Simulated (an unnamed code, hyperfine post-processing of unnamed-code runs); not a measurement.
# Na2MnCl4: working out a paramagnetic 23Na shift

A spin-polarised calculation (DFT, PBEsol+U, plane-wave PAW, default files (PAW set soft_2), collinear spin, scalar-relativistic; the unnamed code) with all Mn moments parallel (S = 2.5 each) puts a spin density ρ↑ − ρ↓ of 0.03166 e/Å³, counted along the moments, at one Na nucleus (6 Mn through links of 90 to 95° (4), 100 to 108° (4) and 130° (2)). Take g = 2, spin-only moments and Θ = 0 K (a pure Curie law); γ/2π of 23Na is 11.2688 MHz/T.

**Task.** Find the contact field, the hyperfine constant and the contact shift at 340 K and 290 K, supposing that the crystal is a paramagnet with these local moments at both.

1. A spin density ρ_s carries a moment density μB ρ_s, and the contact field is B_c = (2μ₀/3) μB ρ_s. For 1 e/Å³ that is 7.769 T, so B_c = 0.246 T.

2. With H = A S·I summed over the ions, A = γB_c/(2πS) = 11.2688 × 0.246 / 2.5 = 1.11 MHz.

3. In a field B0 the paramagnet reaches only a fraction of saturation, M/M_sat = g μB (S + 1) B0 / [3 k_B (T − Θ)]. At 340 K this is 4.6098e-03 per tesla, or 1.08 % at 2.35 T.

4. The shift is that fraction of B_c over B0, so B0 drops out: δ = 0.246 × 4.6098e-03 × 10⁶ = 1130 ppm at 340 K.

5. At 290 K it scales by (340 − Θ)/(290 − Θ) = 1.172, to 1330 ppm.

6. The sign says that the spin at the nucleus is parallel to the Mn moments, as where half-filled orbitals delocalise onto the site. Over this level and the 2 others of the session's ladder with the same moment and an open gap (any hybrids aside), the field runs from 0.243 to 0.257 T. Orbital and pseudocontact parts are not included.

Run time: 18 s on 4 threads of Arm Neoverse V1, shared host (unnamed code, SCF and fields at the nuclei, PBEsol+U, spin-polarised, Na2MnCl4, 14 atoms, k-mesh 3×2×5, cutoff 420 eV).

[Hosts, paths, dates, database ids (printed as entryN), source tags and the programs' standing remarks are cut or masked in the printed files.]
